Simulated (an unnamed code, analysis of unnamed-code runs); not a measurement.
# Charge state 0 of V_C (C site 1) in SiC (F-43m), part 2 of 2

One charge state (0) of a vacancy in SiC (F-43m), run in a cell of 250 host atoms with 1 C taken out.

unnamed code; plane-wave PAW DFT, LDA; relaxation and single points of a defect supercell.

So far: The starting structure; Geometry, LDA.

### 3. Single point

Level of this step: plane-wave PAW DFT, LDA; single point of a neutral defect supercell on the structure relaxed with LDA (unnamed code).

This run also reports how far each state near the gap is spread.

The input, q0.point/input.yaml:

```yaml
crystal:
  checkpoint: "../q0.relax_smeared.run"
  host: checkpoint
basis:
  ecutwfc: 420
  xc_grid: 2
hamiltonian:
  xc: lda
kpoints:
  mp_grid: { grid: [1, 1, 1] }
scf:
  occupations: { method: fermi_dirac, width: 0.01 }
  max_iter: 100
output:
  forces: true
  eigenvalues: true
  charged_corrections:
    epsilon: 7.01
    static_epsilon: 10.34
    defect_position: [0.45, 0.45, 0.45]
  eigenstates: { localisation: true }
  populations: true
  band_densities: [{ bands: [v1, v1] }, { bands: [c1, c1] }]
  write_density: true
  write_potential: true
  volumetric_format: npy
checkpoint:
  write: "../q0.point.run"
  compress: false
  write_wavefunctions: false
  write_every: 100000
```

Launch:

```
> dft run input.yaml --threads 8 --pin off --max-ram 18841MiB --backend cpu --events-out ev --progress --plain --runs-dir out
```

Numbers of over 12 decimals in the logs are rounded to 6 here.

What it wrote:

```text
[...]
Warning: at least one further symmetry operation maps every atom of the structure, as the run holds it, onto an atom to within 1.62e-5 (fractional), and is not used: to satisfy it, and what else the atoms miss by up to 2.00e-5, twice [...]
crystal.checkpoint: the structure is that of <dir>, a `relax` run, at its step 11: its result, under lda at a charge of 0 e; 249 atoms read, 0 with a starting moment; no density is read with it (checkpoint.read); crystal.structure_sha256 for this input is
[...]
Crystal: 249 atoms, lattice volume = 2535.155 Å³
Basis set: ecut = 420 eV, 49757 PW (Γ), exchange–correlation on 216×216×216 points (8 copies of the dense FFT grid, shifted against one another)
Bands: 747, of which v1, the nominal top of the filled ones, is band 498 counted from 1 (497 counted from 0)
Symmetry: 1 space group operations
[...]
k-points: 1
[...]
SCF iter   1: F=—  HF=-106273.738917 eV  |F-HF|=—  |Δ(HF+E_count)|=         —  Δρ=6.90e-3  dr2=1.25e0  ethr=1.77e-3  ⟨swp⟩=5.0  Hψ=3204  notcnv=0  defer=222
[...]
SCF iter   8: F=-106273.335880 eV  HF=-106273.335880 eV  |F-HF|=8.31e-9  |Δ(HF+E_count)|=   1.37e-8  Δρ=6.02e-7  dr2=1.18e-8  ethr=1.00e-11  ⟨swp⟩=20.0  Hψ=6404  notcnv=0
SCF 1 converged in 8 iterations: F = -106273.335880 eV  dr2 = 1.18e-8
[...]
SCF converged after 8 iterations
Free energy (F): -106273.335880 eV
[...]
Internal energy: -106273.335880 eV  (E = F + TS)
E sigma→0 (E₀):  -106273.335880 eV
Fermi energy:    10.931891 eV
[...]
--- Forces (eV/Å), atoms counted from 1 ---
  atom   1  Si    -0.00001797    -0.00000309     0.00011557
  atom   2  C     -0.00006123     0.00000169    -0.00048084
  [... 75 atoms left out ...]
  atom  78  C     -0.00031389     0.00076490    -0.00074842
  [... 7 atoms left out ...]
  atom  86  C      0.00109331    -0.00022967     0.00257304
  [... 37 atoms left out ...]
  atom 124  C     -0.00197595     0.00011235    -0.00306860
  atom 125  Si     0.00247728    -0.00455273     0.00061220
  atom 126  Si    -0.00194449     0.00509442    -0.00025704
  atom 127  C      0.00110284     0.00056230    -0.00240559
  [... 6 atoms left out ...]
  atom 134  Si    -0.00057378    -0.00464132    -0.00011392
  atom 135  C     -0.00134382    -0.00083760     0.00088135
  [... 29 atoms left out ...]
  atom 165  C     -0.00143291    -0.00001603     0.00221061
  [... 8 atoms left out ...]
  atom 174  Si     0.00368452     0.00552504    -0.00167673
  [... 75 atoms left out ...]
  max |Σ_I F_I| component: 3.69e-6 eV/Å
--- Band table (eV) ---
[...]
--- Löwdin populations: 249 sites ---
  site symbol       q [e]
     0     Si      2.9533
     1      C      4.9704
  [... 75 atoms left out ...]
    77      C      4.9654
  [... 7 atoms left out ...]
    85      C      4.9206
  [... 37 atoms left out ...]
   123      C      4.9206
   124     Si      3.2670
   125     Si      3.2671
   126      C      4.9206
  [... 6 atoms left out ...]
   133     Si      3.2671
   134      C      4.9654
  [... 29 atoms left out ...]
   164      C      4.9206
  [... 8 atoms left out ...]
   173     Si      3.2670
  [... 75 atoms left out ...]
  spilling = 0.009575 (of n_electrons = 996.000000)
--- Band densities, each state counted as filled ---
  window                                       electrons  max residual (eV)  cut levels
  bands: [v1, v1]                               2.000000             1.4e-9           0
  bands: [c1, c1]                               2.000000             4.5e-5           0
```

Elapsed: 67 s, on 8 threads of Arm Neoverse V1, shared host; peak memory 4.5 GiB; 8.6 min of CPU time.

States next to the filling edge at the first k-point, on the run's own zero (eigenstates.tsv). The participation number counts the atoms that a state is spread over, of 249; bands count from 0.

```
spin  band  energy (eV)  occupation  participation  largest share on  share
both   492        9.057        2.00          137.6               C68   0.02
both   493        9.058        2.00          108.6               C84   0.02
both   494        9.450        2.00          177.9               C42   0.01
both   495        9.450        2.00          177.9               C50   0.01
both   496        9.457        2.00          177.3               C18   0.01
both   497       10.668        2.00           15.2             Si125   0.12
both   498       11.196        0.00          182.2             Si125   0.02
both   499       11.233        0.00          161.9              Si63   0.01
both   500       11.249        0.00          160.5             Si196   0.01
both   501       11.249        0.00          160.5             Si198   0.01
both   502       11.281        0.00          189.4               Si1   0.01
```

Under LDA at the zone centre alone, the highest filled state is spread over 15 of 249 atoms, and the lowest empty one, 0.53 eV above it, is spread over 182 of 249 atoms.

Löwdin populations of the atoms near the centre, and their excess over far atoms of the same element, which can also hold differences between inequivalent host sites (the log counts sites from 0):

```
 atom  distance from the centre (Å)  electrons  excess
Si134                          1.83      3.267   0.314
Si126                          1.83      3.267   0.314
Si174                          1.83      3.267   0.314
Si125                          1.83      3.267   0.314
 C127                          2.93      4.921  -0.050
  C86                          2.93      4.921  -0.050
 C165                          2.93      4.921  -0.050
 C124                          2.93      4.921  -0.050
```

Smooth density of the highest filled band in the ac plane at fractional y = 0.450, through the centre, with atoms of C and Si within 0.45 Å of it.

Ten steps, logarithmic in the rise over the least value, from '0' (0.00 Å⁻³) to '9' (0.12 Å⁻³), each cell a mean:
```
0000000000000000000000000000000000000122100
3210000000000000000000000000000000000000002
4520000000100000000000000000000000000000013
2445421000000000000000000000000000000000001
0135420010010000000000000000000000000000000
0001102444200000110000000000000000000000000
0000013566410000122000000000000000000000000
0000001367633310133100000000000000000000000
0000000013688641023343210011100000000000000
0000000123466522232123210000000000000000000
0000000123211356765200000000000000000000000
0011002212431478886312201331232101100100011
4445203566686368876246652477676421343432013
4545422567678636776258997468766652255444202
1210221245414542465336999635532443023202210
0000000001100121023203577523442001000000000
0000000000000000122000111367642100000000000
0000000000010000134343101478731000000000000
0000000000100000122133310133676531000010000
0000000000000000001000110000356653000000000
0000000000000000000000000000023321122100000
0000000000000000000000000011000001354200000
0000000000000000000000000001100001355321000
0000000000000000000000000000000000001454210
```
Columns run along a (15.3 Å), rows up along c (15.3 Å). Atoms in or near the plane, at fractional coordinates: C at (0.05, 0.05), C at (0.05, 0.25), C at (0.05, 0.45), C at (0.05, 0.65), C at (0.05, 0.85), C at (0.25, 0.05), C at (0.25, 0.25), C at (0.25, 0.45), C at (0.25, 0.65), C at (0.25, 0.85), C at (0.45, 0.05), C at (0.45, 0.26), C at (0.45, 0.64), C at (0.45, 0.85) and more.

Smooth density of the lowest empty band in the ac plane at fractional y = 0.450, through the centre, with atoms of C and Si within 0.45 Å of it.

Values in units of 1e-3 Å⁻³, 13 rows by 16 columns, each cell a mean:
```
0.1 0.1 0.3 0.1 0.3 0.5 1.8 1.3 0.4 1.4 0.7 0.4 1.7 0.9 0.1 0.4
0.1 0.2 0.2 0.4 0.2 0.6 0.9 0.4 0.2 0.5 0.7 0.2 0.2 0.3 0.3 0.1
0.1 0.1 1.4 1.3 0.2 0.5 0.8 0.5 0.9 1.6 0.6 0.4 0.1 0.2 0.1 0.1
0.6 0.1 0.3 0.8 0.1 0.1 0.9 0.8 0.6 0.7 0.6 0.1 0.2 0.2 0.4 0.1
1.6 0.9 0.5 1.0 1.6 0.8 3.1 3.8 0.6 0.4 0.3 1.0 0.8 0.3 0.2 0.1
0.2 0.2 0.5 0.5 0.6 1.0 1.7 1.4 0.5 0.1 0.7 0.6 2.0 0.8 0.2 0.1
0.1 0.0 0.2 0.9 0.7 0.8 0.7 1.5 0.5 1.0 0.6 0.7 0.3 0.6 0.1 0.1
0.1 0.2 1.3 0.9 1.5 1.3 1.8 1.4 0.5 1.9 1.0 0.7 0.2 0.3 0.2 0.4
0.2 0.1 0.4 1.2 0.1 0.3 1.1 1.0 0.4 1.7 0.7 0.2 0.2 0.3 0.2 0.2
0.3 0.2 0.3 0.4 0.2 0.2 3.0 4.2 0.7 1.0 1.3 0.7 0.3 1.5 0.7 0.0
0.1 0.2 0.0 0.1 0.2 0.5 1.0 0.9 0.4 0.1 0.5 0.4 0.3 0.4 0.5 0.1
0.1 0.1 0.1 0.7 0.3 0.6 0.9 0.6 0.6 0.4 0.5 0.8 0.3 0.4 0.2 0.0
0.4 0.3 0.1 0.8 1.1 0.7 0.7 0.4 0.8 0.8 0.3 0.9 1.0 0.6 0.1 0.2
```
Columns run along a (15.3 Å), rows up along c (15.3 Å). Atoms in or near the plane, at fractional coordinates: C at (0.05, 0.05), C at (0.05, 0.25), C at (0.05, 0.45), C at (0.05, 0.65), C at (0.05, 0.85), C at (0.25, 0.05), C at (0.25, 0.25), C at (0.25, 0.45), C at (0.25, 0.65), C at (0.25, 0.85), C at (0.45, 0.05), C at (0.45, 0.26), C at (0.45, 0.64), C at (0.45, 0.85) and more.

Electrostatic potential energy in the ac plane at fractional y = 0.450, through the centre, with atoms of C and Si within 0.45 Å of it. With pseudopotentials it is smooth inside the atoms' cores, unlike the true potential.

Ten even steps from '0' (-56 eV) to '9' (13 eV), each cell a mean:
```
5799998546899997557999986458999975468999864
8899999988899999888999999888999998888999998
7468999986579999985589999964699999855799999
7202798885004899973017988861048988840069888
7766887567756886578657875677668865677678765
5799998656899997557999986568999986568999975
8899999988899999888999999888999999888999998
6347999984358999975589999963589999843699999
7302788885105899983017988872038888851058888
6877886557878886678667875578778864578788755
6799998767899997668999997568999986578999986
8889999988899999999999999988999999888999999
6226999983148999999999999962269999831489999
8412788786215887789999876774127887862158878
6888987557888987568999962247888874578889854
6799999877899999888999997546899997678999987
8789999987789999986799999987899999877999999
6114899984026999972027999961159999830279999
8633787777424887677547876775227877774258877
5799997546899986457999985458989874468999864
7899999877899999878999998778999998778999997
7679999987689999986689999976799999866899999
7103899985015999972027999850048999830169999
7744787678645886677547876676458876775368866
```
Columns run along a (15.3 Å; values clipped at the 3rd and 97th percentile), rows up along c (15.3 Å). Atoms in or near the plane, at fractional coordinates: C at (0.05, 0.05), C at (0.05, 0.25), C at (0.05, 0.45), C at (0.05, 0.65), C at (0.05, 0.85), C at (0.25, 0.05), C at (0.25, 0.25), C at (0.25, 0.45), C at (0.25, 0.65), C at (0.25, 0.85), C at (0.45, 0.05), C at (0.45, 0.26), C at (0.45, 0.64), C at (0.45, 0.85) and more.

From the caveats of place-levels on the LDA run of this state at the zone centre alone, each cut to its opening words:

- charge 0: its only k-point is the zone centre, where a defect's energies can be off by tenths of an eV or more

### 4. Results

```json
{"charge": "0", "total moment": "none, the run has no spin polarisation", "energy gained in the first finished relaxation of this state as set up": "8.28 eV, from the randomly displaced start", "largest displacement from the ideal sites": "0.21 Å", "atoms nearest to the centre": "Si 1.83, Si 1.83, Si 1.83, Si 1.83, C 2.93, C 2.93, C 2.93, C 2.93 Å", "highest filled state at the first k-point": "spread over 15 of 249 atoms", "lowest empty state at the first k-point": "0.53 eV above it, spread over 182 of 249 atoms"}
```

At charge 0 the cell relaxes by 8.28 eV from its start (a figure that depends in part on that start) in its first finished relaxation; after the last one (LDA) atoms stand up to 0.21 Å from the ideal sites; at the first k-point the highest filled state is spread over 15 of 249 atoms and the lowest empty one lies 0.53 eV above it. place-levels (LDA) holds charge 0 at 0 μB (lowest) and 2 μB (0.25 eV over the lowest), and puts (+1/0) at 1.32 eV above the valence top, with a gap of 1.30 eV. The energy fell by 8.278 eV from the randomly displaced start; against the sites as typed, Si134 ends farthest off, by 0.21 Å, once the mean shift is taken out. Keep in mind: LDA makes the gap too small and tends to spread out bound carriers.

[Logs are printed without paths, hosts, clocks, repeated set-up lines and the standing remarks that a program may print on its own settings, such as how far it seeks lower states.]

[Hosts, paths, dates, database ids (printed as entryN), source tags and the programs' standing remarks are cut or masked in the printed files.]

[A defect's name tells the site on which it was built; relaxed atoms can leave that site.]

[For some hosts the program warned that the k-mesh of the response run may be too coarse for force constants and the static dielectric constant; such warnings are not shown here.]
